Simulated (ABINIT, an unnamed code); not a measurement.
# KIO3 (R3): bands and cutoff in G0W0 with ABINIT

Wanted: a converged G0W0 gap of KIO3 (R3), or an estimate of the limit.

Program: ABINIT 10.8.3. Level of theory: PBEsol and many-body steps on it, plane waves. Results are calculated unless marked as measured.

### 1. The starting structure

Symmetry: R3, No. 146, trigonal system. Conventional cell: a = 6.310 Å, b = 6.310 Å, c = 8.037 Å, α = 90.00°, β = 90.00°, γ = 120.00°. Nearest to K lie 12 O at 2.99 to 3.54 Å. I has 3 O at 1.84 Å nearest. Nearest to O lie 2 I at 1.84 to 2.72 Å and 4 K at 2.99 to 3.54 Å. Farther neighbours and most contacts between anions are not listed.

The cell and positions are those that the Materials Project relaxed with its own functionals (PBE, PBE+U or r2SCAN), kept fixed. Spin-orbit coupling is left out unless a step names it.

### 2. Empty states on the mesh, 2×2×2 mesh, 183 bands

This step: ABINIT 10.8.3; DFT, PBEsol, plane waves, norm-conserving pseudopotentials.

The sums over transitions need many empty states on a uniform mesh; this step solves for them.

File run.abi:

```
acell 3*1.0 Angstrom
rprim 
  3.155098949409 1.821597227778 2.678999402088
  -3.155098949409 1.821597227778 2.678999402088
  0.000000000000 -3.643194455506 2.678999402123
ntypat 3
znucl 19 53 8
natom 5
typat 1 2 3 3 3
xred 
  0.505789000000 0.505789000000 0.505789000000
  0.004742000000 0.004742000000 0.004742000000
  0.599984000000 0.035378000000 0.057337000000
  0.035378000000 0.057337000000 0.599984000000
  0.057337000000 0.599984000000 0.035378000000
pp_dirpath "pseudos"
pseudos "K.upf, I.upf, O.upf"
ecut 36
ngkpt 2 2 2
nshiftk 1
shiftk 0 0 0
kptopt 1
chksymbreak 0
iscf -2
irdden 1
istwfk *1
nband 183
nbdbuf 16
tolwfr 1e-09
nstep 60
prtvol 0
indata_prefix "in"
outdata_prefix "out"
tmpdata_prefix "tmp"
```

Command:

```bash
OMP_NUM_THREADS=1 mpirun -n 4 abinit run.abi > log
```

Numbers of over 12 decimals in the logs are rounded to 6 here.

The program printed:

```text
.Version 10.8.3 of ABINIT. v10.8.2 released Aug 2026.

 Symmetries : space group R3 (#146); Bravais hR (rhombohedral)
[... echo of the input left out ...]
== DATASET  1 ==================================================================
-   mpi_nproc: 4, omp_nthreads: 1 (-1 if OMP is not activated)

--- !DatasetInfo
iteration_state: {dtset: 1, }
dimensions: {natom: 5, nkpt: 4, mband: 183, nsppol: 1, nspinor: 1, nspden: 1, mpw: 6433, }
cutoff_energies: {ecut:  36.0, pawecutdg:  -1.0, }
[...]
2.69963    2.71521    2.72294    2.72294    2.73724    2.73724    2.74827    2.75304
   2.77736    2.80709    2.85055    2.85055    2.85569    2.86044    2.86044    2.89647
   2.90239    2.90239    2.91273    2.91284    2.92340    2.95573    2.96758
 prteigrs : prtvol=0 or 1, do not print more k-points.

== END DATASET(S) ==============================================================
================================================================================

 -outvars: echo values of variables after computation  --------
            nband         183
             nkpt           4
          spgroup         146
 [... the other variables as echoed above ...]

 Calculation completed.
```

Elapsed: 39 s, on 4 MPI ranks of Arm Neoverse V2, shared host; peak memory 0.41 GiB; 2.6 min of CPU time.

This step gave:

| Item | Value |
| --- | --- |
| gap | 2.457 eV |
| k of the valence top | 0.5, 0.5, 0.5 |
| k of the conduction bottom | 0.5, 0.5, 0.5 |
| least direct gap | 2.457 eV |
| k points computed | 4 |
| lowest point of the top converged band, above the valence top | 72.8705 eV |

On this mesh the gap is 2.457 eV.

The density comes from a self-consistent run that is not shown.

### 3. Screening, 2×2×2 mesh, 35 bands, screening to 62.6 eV

The RPA dielectric matrix is built and inverted for each q.

This step: RPA screening on PBEsol, plane waves, norm-conserving pseudopotentials.

run.abi: that of step 2 with these lines changed.

```diff
@@ -23,10 +23,11 @@
 chksymbreak 0
-iscf -2
-irdden 1
 istwfk *1
-nband 183
-nbdbuf 16
-tolwfr 1e-09
-nstep 60
-prtvol 0
+occopt 1
+irdwfk 1
+optdriver 3
+nband 35
+ecuteps 2.3
+inclvkb 2
+awtr 1
+symchi 1
 indata_prefix "in"
```

The program printed:

```text
.Version 10.8.3 of ABINIT. v10.8.2 released Aug 2026.

 Symmetries : space group R3 (#146); Bravais hR (rhombohedral)
[... echo of the input left out ...]
== DATASET  1 ==================================================================
-   mpi_nproc: 4, omp_nthreads: 1 (-1 if OMP is not activated)

--- !DatasetInfo
iteration_state: {dtset: 1, }
dimensions: {natom: 5, nkpt: 4, mband: 35, nsppol: 1, nspinor: 1, nspden: 1, mpw: 6433, }
cutoff_energies: {ecut:  36.0, pawecutdg:  -1.0, }
electrons: {nelect:   3.40000000E+01, charge:   0.00000000E+00, occopt:   1.00000000E+00, tsmear:   1.00000000E-02, }

 SCREENING: Calculation of the susceptibility and dielectric matrices

 Based on a program developped by R.W. Godby, V. Olevano, G. Onida, and L. Reining.
 Incorporated in ABINIT by V. Olevano, G.-M. Rignanese, and M. Torrent.
.Using double precision arithmetic ; gwpc =  8

[... cell and pseudopotentials left out ...]
--------------------------------------------------------------------------------

 ==== K-mesh for the wavefunctions ====
 Number of points in the irreducible wedge :     4
[... list of points left out ...]
 Together with  3 symmetry operations and time-reversal symmetry
 yields     8 points in the full Brillouin Zone.

 ==== Q-mesh for the screening function ====
 Number of points in the irreducible wedge :     4
[... list of points left out ...]
 Together with  3 symmetry operations and time-reversal symmetry
 yields     8 points in the full Brillouin Zone.

 setmesh: FFT mesh size selected  =    30x   30x   30
          total number of points  =        27000

 vcoul_init : cutoff-mode = AUXILIARY_FUNCTION
 q-points for optical limit:   1
     1)      0.000010    0.000020    0.000030

- screening: taking advantage of time-reversal symmetry
- Maximum band index for partially occupied states nbvw = 17
- Remaining bands to be divided among processors   nbcw = 18
- Number of bands treated by each node ~4

 Number of electrons calculated from density =   34.0000; Expected =   34.0000
 average of density, n =  0.054537
 r_s =    1.6358
 omega_plasma =   22.5269 [eV]

 calculating chi0 at frequencies [eV] :
  1    0.000000E+00    0.000000E+00
  2    0.000000E+00    2.252694E+01

--------------------------------------------------------------------------------
  q-point number  1        q = ( 0.000000, 0.000000, 0.000000) [r.l.u.]
--------------------------------------------------------------------------------
[... chi0 elements left out ...]
 For q-point:  0.000010 0.000020 0.000030
  dielectric constant =   4.2096
  dielectric constant without local fields =   4.9187

  Average fulfillment of the sum rule on Im[epsilon] for q-point    1 :     23.03  [%]
[... wings left out ...]
  q-point number  2        q = ( 0.500000, 0.000000, 0.000000) [r.l.u.]
--------------------------------------------------------------------------------
[... chi0 elements left out ...]
  Average fulfillment of the sum rule on Im[epsilon] for q-point    2 :     34.56  [%]

 [... 2 further q-points ...]
```

It took 4.5 s on 4 MPI ranks; peak memory 0.51 GiB.

Numbers from this step:

| Item | Value |
| --- | --- |
| ε∞ with local fields, on this mesh, along the program's q direction | 4.210 |
| the same without local fields | 4.919 |
| plasma frequency | 22.53 eV |
| plane waves in the screening matrix | 93 |

Local fields lower ε∞ by 14 %. On a Γ-centred mesh this coarse the value itself is usually too large, while a short band sum pulls it down.

### 4. 35 bands, 62.6 eV

The self-energy is evaluated for the states that the input lists, and the levels follow from it, in one-shot runs by the linearised quasiparticle equation.

This step: G0W0 on PBEsol, plane waves, norm-conserving pseudopotentials.

run.abi: that of step 3 with these lines changed.

```diff
@@ -26,8 +26,17 @@
 irdwfk 1
-optdriver 3
+optdriver 4
 nband 35
+gwcalctyp 0
+ecutsigx 36
+symsigma 1
+nkptgw 2
+kptgw 
+  0.5000000000 0.5000000000 0.5000000000
+  0.0000000000 0.0000000000 0.0000000000
+bdgw 
+  16 19
+  15 20
 ecuteps 2.3
-inclvkb 2
-awtr 1
-symchi 1
+irdscr 1
+ppmodel 1
 indata_prefix "in"
```

The program printed:

```text
.Version 10.8.3 of ABINIT. v10.8.2 released Aug 2026.

 Symmetries : space group R3 (#146); Bravais hR (rhombohedral)
[... echo of the input left out ...]
== DATASET  1 ==================================================================
-   mpi_nproc: 4, omp_nthreads: 1 (-1 if OMP is not activated)

--- !DatasetInfo
iteration_state: {dtset: 1, }
dimensions: {natom: 5, nkpt: 4, mband: 35, nsppol: 1, nspinor: 1, nspden: 1, mpw: 6433, }
cutoff_energies: {ecut:  36.0, pawecutdg:  -1.0, }
electrons: {nelect:   3.40000000E+01, charge:   0.00000000E+00, occopt:   1.00000000E+00, tsmear:   1.00000000E-02, }

 SIGMA: Calculation of the GW corrections

 Based on a program developped by R.W. Godby, V. Olevano, G. Onida, and L. Reining.
 Incorporated in ABINIT by V. Olevano, G.-M. Rignanese, and M. Torrent.
.Using double precision arithmetic ; gwpc =  8

[... cell and pseudopotentials left out ...]
--------------------------------------------------------------------------------

 ==== K-mesh for the wavefunctions ====
 Number of points in the irreducible wedge :     4
[... list of points left out ...]
 Together with  3 symmetry operations and time-reversal symmetry
 yields     8 points in the full Brillouin Zone.

 ==== Q-mesh for screening function ====
 Number of points in the irreducible wedge :     4
[... list of points left out ...]
 Together with  3 symmetry operations and time-reversal symmetry
 yields     8 points in the full Brillouin Zone.

 vcoul_init : cutoff-mode = AUXILIARY_FUNCTION
 q-points for optical limit:   1
     1)      0.000010    0.000020    0.000030
 setmesh: FFT mesh size selected  =    48x   48x   48
          total number of points  =       110592

 Number of electrons calculated from density =   34.0000; Expected =   34.0000
 average of density, n =  0.054537
 r_s =    1.6358
 omega_plasma =   22.5269 [eV]

 === KS Band Gaps ===
  >>>> For spin  1
   Minimum direct gap =   2.4574 [eV], located at k-point      :   0.5000  0.5000  0.5000
   Fundamental gap    =   2.4574 [eV], Top of valence bands at :   0.5000  0.5000  0.5000
                                       Bottom of conduction at :   0.5000  0.5000  0.5000
 SIGMA fundamental parameters:
 PLASMON POLE MODEL  1
 number of plane-waves for SigmaX                 6433
 number of plane-waves for SigmaC and W             93
 number of plane-waves for wavefunctions          6433
 number of bands                                    35
 number of independent spin polarizations            1
 number of spinorial components                      1
 number of k-points in IBZ                           4
 number of q-points in IBZ                           4
 number of symmetry operations                       3
 number of k-points in BZ                            8
 number of q-points in BZ                            8
 number of frequencies for dSigma/dE                 9
 frequency step for dSigma/dE [eV]                0.25
 number of omega for Sigma on real axis              0
 max omega for Sigma on real axis  [eV]           0.00
 zcut for avoiding poles [eV]                     0.10

 EPSILON^-1 parameters (SCR file):
 dimension of the eps^-1 matrix on file             93
 dimension of the eps^-1 matrix used                93
 number of plane-waves for wavefunctions          6433
 number of bands                                    35
 number of q-points in IBZ                           4
 number of frequencies                               2
 number of real frequencies                          1
 number of imag frequencies                          1

 matrix elements of self-energy operator (all in [eV])

 Perturbative Calculation

--- !SelfEnergy_ee
iteration_state: {dtset: 1, }
kpoint     : [   0.500,    0.500,    0.500, ]
spin       : 1
KS_gap     :    2.457
QP_gap     :    4.471
Delta_QP_KS:    2.014
data: !SigmaeeData |
     Band     E0 <VxcDFT>   SigX SigC(E0)      Z dSigC/dE  Sig(E)    E-E0       E
       16   1.318 -19.348 -24.620   4.961   0.752  -0.331 -19.582  -0.234   1.084
       17   1.914 -16.956 -20.562   3.557   0.788  -0.269 -16.995  -0.039   1.875
       18   4.371 -13.616  -9.527  -1.675   0.818  -0.222 -11.641   1.975   6.346
       19   4.371 -13.616  -9.527  -1.675   0.818  -0.222 -11.641   1.975   6.346

--- !SelfEnergy_ee
iteration_state: {dtset: 1, }
kpoint     : [   0.000,    0.000,    0.000, ]
spin       : 1
KS_gap     :    5.973
QP_gap     :    7.757
Delta_QP_KS:    1.785
data: !SigmaeeData |
     Band     E0 <VxcDFT>   SigX SigC(E0)      Z dSigC/dE  Sig(E)    E-E0       E
       15   0.613 -18.621 -23.990   4.977   0.751  -0.331 -18.915  -0.294   0.318
       16   0.613 -18.621 -23.990   4.977   0.751  -0.331 -18.915  -0.294   0.318
       17   0.870 -18.685 -24.138   5.054   0.750  -0.334 -18.984  -0.299   0.571
       18   6.843  -9.380  -5.052  -2.577   0.849  -0.178  -7.894   1.486   8.328
       19   8.373 -16.604 -10.953  -2.345   0.787  -0.271 -14.002   2.601  10.975
       20   8.373 -16.604 -10.953  -2.345   0.787  -0.271 -14.002   2.601  10.975

== END DATASET(S) ==============================================================
================================================================================

 -outvars: echo values of variables after computation  --------
           etotal      0.0000000000E+00
            nband          35
             nkpt           4
          spgroup         146
 [... the other variables as echoed above ...]

 Calculation completed.
```

It took 3 s on 4 MPI ranks; peak memory 0.3 GiB.

Numbers from this step:

```yaml
g0w0_gap_on_the_points_computed: 4.471 eV
starting_gap_on_the_mesh: 2.457 eV
k_of_the_valence_top: 0.5, 0.5, 0.5
k_of_the_conduction_bottom: 0.5, 0.5, 0.5
z_at_the_valence_top: 0.788
z_at_the_conduction_bottom: 0.818
least_direct_g0w0_gap_on_the_computed_points: 4.471 eV
```

The gap on the mesh goes from 2.46 eV to 4.47 eV, a correction of +2.01 eV.

### 5. Screening, 2×2×2 mesh, 78 bands, screening to 114.3 eV

This step: RPA screening on PBEsol, plane waves, norm-conserving pseudopotentials.

run.abi: that of step 4 with these lines changed.

```diff
@@ -26,17 +26,8 @@
 irdwfk 1
-optdriver 4
-nband 35
-gwcalctyp 0
-ecutsigx 36
-symsigma 1
-nkptgw 2
-kptgw 
-  0.5000000000 0.5000000000 0.5000000000
-  0.0000000000 0.0000000000 0.0000000000
-bdgw 
-  16 19
-  15 20
-ecuteps 2.3
-irdscr 1
-ppmodel 1
+optdriver 3
+nband 78
+ecuteps 4.2
+inclvkb 2
+awtr 1
+symchi 1
 indata_prefix "in"
```

The program printed:

```text
.Version 10.8.3 of ABINIT. v10.8.2 released Aug 2026.

 Symmetries : space group R3 (#146); Bravais hR (rhombohedral)
[... echo of the input left out ...]
== DATASET  1 ==================================================================
-   mpi_nproc: 4, omp_nthreads: 1 (-1 if OMP is not activated)

--- !DatasetInfo
iteration_state: {dtset: 1, }
dimensions: {natom: 5, nkpt: 4, mband: 78, nsppol: 1, nspinor: 1, nspden: 1, mpw: 6433, }
cutoff_energies: {ecut:  36.0, pawecutdg:  -1.0, }
electrons: {nelect:   3.40000000E+01, charge:   0.00000000E+00, occopt:   1.00000000E+00, tsmear:   1.00000000E-02, }

 SCREENING: Calculation of the susceptibility and dielectric matrices

 Based on a program developped by R.W. Godby, V. Olevano, G. Onida, and L. Reining.
 Incorporated in ABINIT by V. Olevano, G.-M. Rignanese, and M. Torrent.
.Using double precision arithmetic ; gwpc =  8

[... cell and pseudopotentials left out ...]
--------------------------------------------------------------------------------

 ==== K-mesh for the wavefunctions ====
 Number of points in the irreducible wedge :     4
[... list of points left out ...]
 Together with  3 symmetry operations and time-reversal symmetry
 yields     8 points in the full Brillouin Zone.

 ==== Q-mesh for the screening function ====
 Number of points in the irreducible wedge :     4
[... list of points left out ...]
 Together with  3 symmetry operations and time-reversal symmetry
 yields     8 points in the full Brillouin Zone.

 setmesh: FFT mesh size selected  =    32x   32x   32
          total number of points  =        32768

 vcoul_init : cutoff-mode = AUXILIARY_FUNCTION
 q-points for optical limit:   1
     1)      0.000010    0.000020    0.000030

- screening: taking advantage of time-reversal symmetry
- Maximum band index for partially occupied states nbvw = 17
- Remaining bands to be divided among processors   nbcw = 61
- Number of bands treated by each node ~15

 Number of electrons calculated from density =   34.0000; Expected =   34.0000
 average of density, n =  0.054537
 r_s =    1.6358
 omega_plasma =   22.5269 [eV]

 calculating chi0 at frequencies [eV] :
  1    0.000000E+00    0.000000E+00
  2    0.000000E+00    2.252694E+01

--------------------------------------------------------------------------------
  q-point number  1        q = ( 0.000000, 0.000000, 0.000000) [r.l.u.]
--------------------------------------------------------------------------------
[... chi0 elements left out ...]
 For q-point:  0.000010 0.000020 0.000030
  dielectric constant =   4.2863
  dielectric constant without local fields =   5.0708

  Average fulfillment of the sum rule on Im[epsilon] for q-point    1 :     48.96  [%]
[... wings left out ...]
  q-point number  2        q = ( 0.500000, 0.000000, 0.000000) [r.l.u.]
--------------------------------------------------------------------------------
[... chi0 elements left out ...]
  Average fulfillment of the sum rule on Im[epsilon] for q-point    2 :     57.89  [%]

 [... 2 further q-points ...]
```

The job ended after 8.9 s (4 MPI ranks; peak memory 0.69 GiB).

Numbers from this step:

```yaml
eps_infinity_with_local_fields_on_this_mesh_along_the_program_s_q_direction: 4.286
the_same_without_local_fields: 5.071
plasma_frequency: 22.53 eV
plane_waves_in_the_screening_matrix: 251
```

(Part 1 of 2 ends here.)

[Paths, hosts, dates, memory and timing lines, banners, echoed tables and standing remarks are left out of the program output.]

[Logs are printed without paths, hosts, clocks, repeated set-up lines and the standing remarks that a program may print on its own settings, such as how far it seeks lower states.]

[Runs of the session that timed out or met a known fault of the program may be left out.]

[Hosts, paths, dates, database ids (printed as entryN), source tags and the programs' standing remarks are cut or masked in the printed files.]

[G0W0 gaps are taken among the corrected bands and points alone; a level outside them can change the order at an edge.]

[Where the unnamed code stands beside ABINIT at settings called matched, ABINIT's density can come from a denser mesh and the files from another edition; pairs whose starting gaps differed by over 0.03 eV were left out, so agreement reads better than it is.]
